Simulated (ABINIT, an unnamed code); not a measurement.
An input for ABINIT 10.8.3 (PbS (R3m)):

```
acell 3*1.0 Angstrom
rprim 
  2.112661705785 1.219745804520 3.451916251808
  -2.112661705785 1.219745804520 3.451916251808
  0.000000000000 -2.439491609106 3.451916251784
ntypat 2
znucl 82 16
natom 2
typat 1 2
xred 
  0.980565780000 0.980565780000 0.980565780000
  0.475035550000 0.475035550000 0.475035550000
pp_dirpath "pseudos"
pseudos "Pb.upf, S.upf"
ecut 32
ngkpt 4 4 4
nshiftk 1
shiftk 0 0 0
kptopt 1
chksymbreak 0
istwfk *1
occopt 1
irdwfk 1
optdriver 4
nband 78
gwcalctyp 0
ecutsigx 32
symsigma 1
nkptgw 2
kptgw 
  0.5000000000 0.0000000000 0.0000000000
  0.0000000000 0.0000000000 0.0000000000
bdgw 
  13 16
  12 17
ecuteps 5.2
irdscr 1
ppmodel 4
indata_prefix "in"
outdata_prefix "out"
tmpdata_prefix "tmp"
```

```sh
OMP_NUM_THREADS=1 mpirun -n 4 abinit run.abi > log
```

Q: How long will it take on 4 MPI ranks of AMD EPYC 7571, shared host, and how much memory?

It took 16 s; on shared hardware allow 7.9 s to 32 s. Peak host memory was 0.87 GiB.

[Paths, hosts, dates, memory and timing lines, banners, echoed tables and standing remarks are left out of the program output.]

[Logs are printed without paths, hosts, clocks, repeated set-up lines and the standing remarks that a program may print on its own settings, such as how far it seeks lower states.]

[Runs of the session that timed out or met a known fault of the program may be left out.]

[Hosts, paths, dates, database ids (printed as entryN), source tags and the programs' standing remarks are cut or masked in the printed files.]

[G0W0 gaps are taken among the corrected bands and points alone; a level outside them can change the order at an edge.]

[Where the unnamed code stands beside ABINIT at settings called matched, ABINIT's density can come from a denser mesh and the files from another edition; pairs whose starting gaps differed by over 0.03 eV were left out, so agreement reads better than it is.]
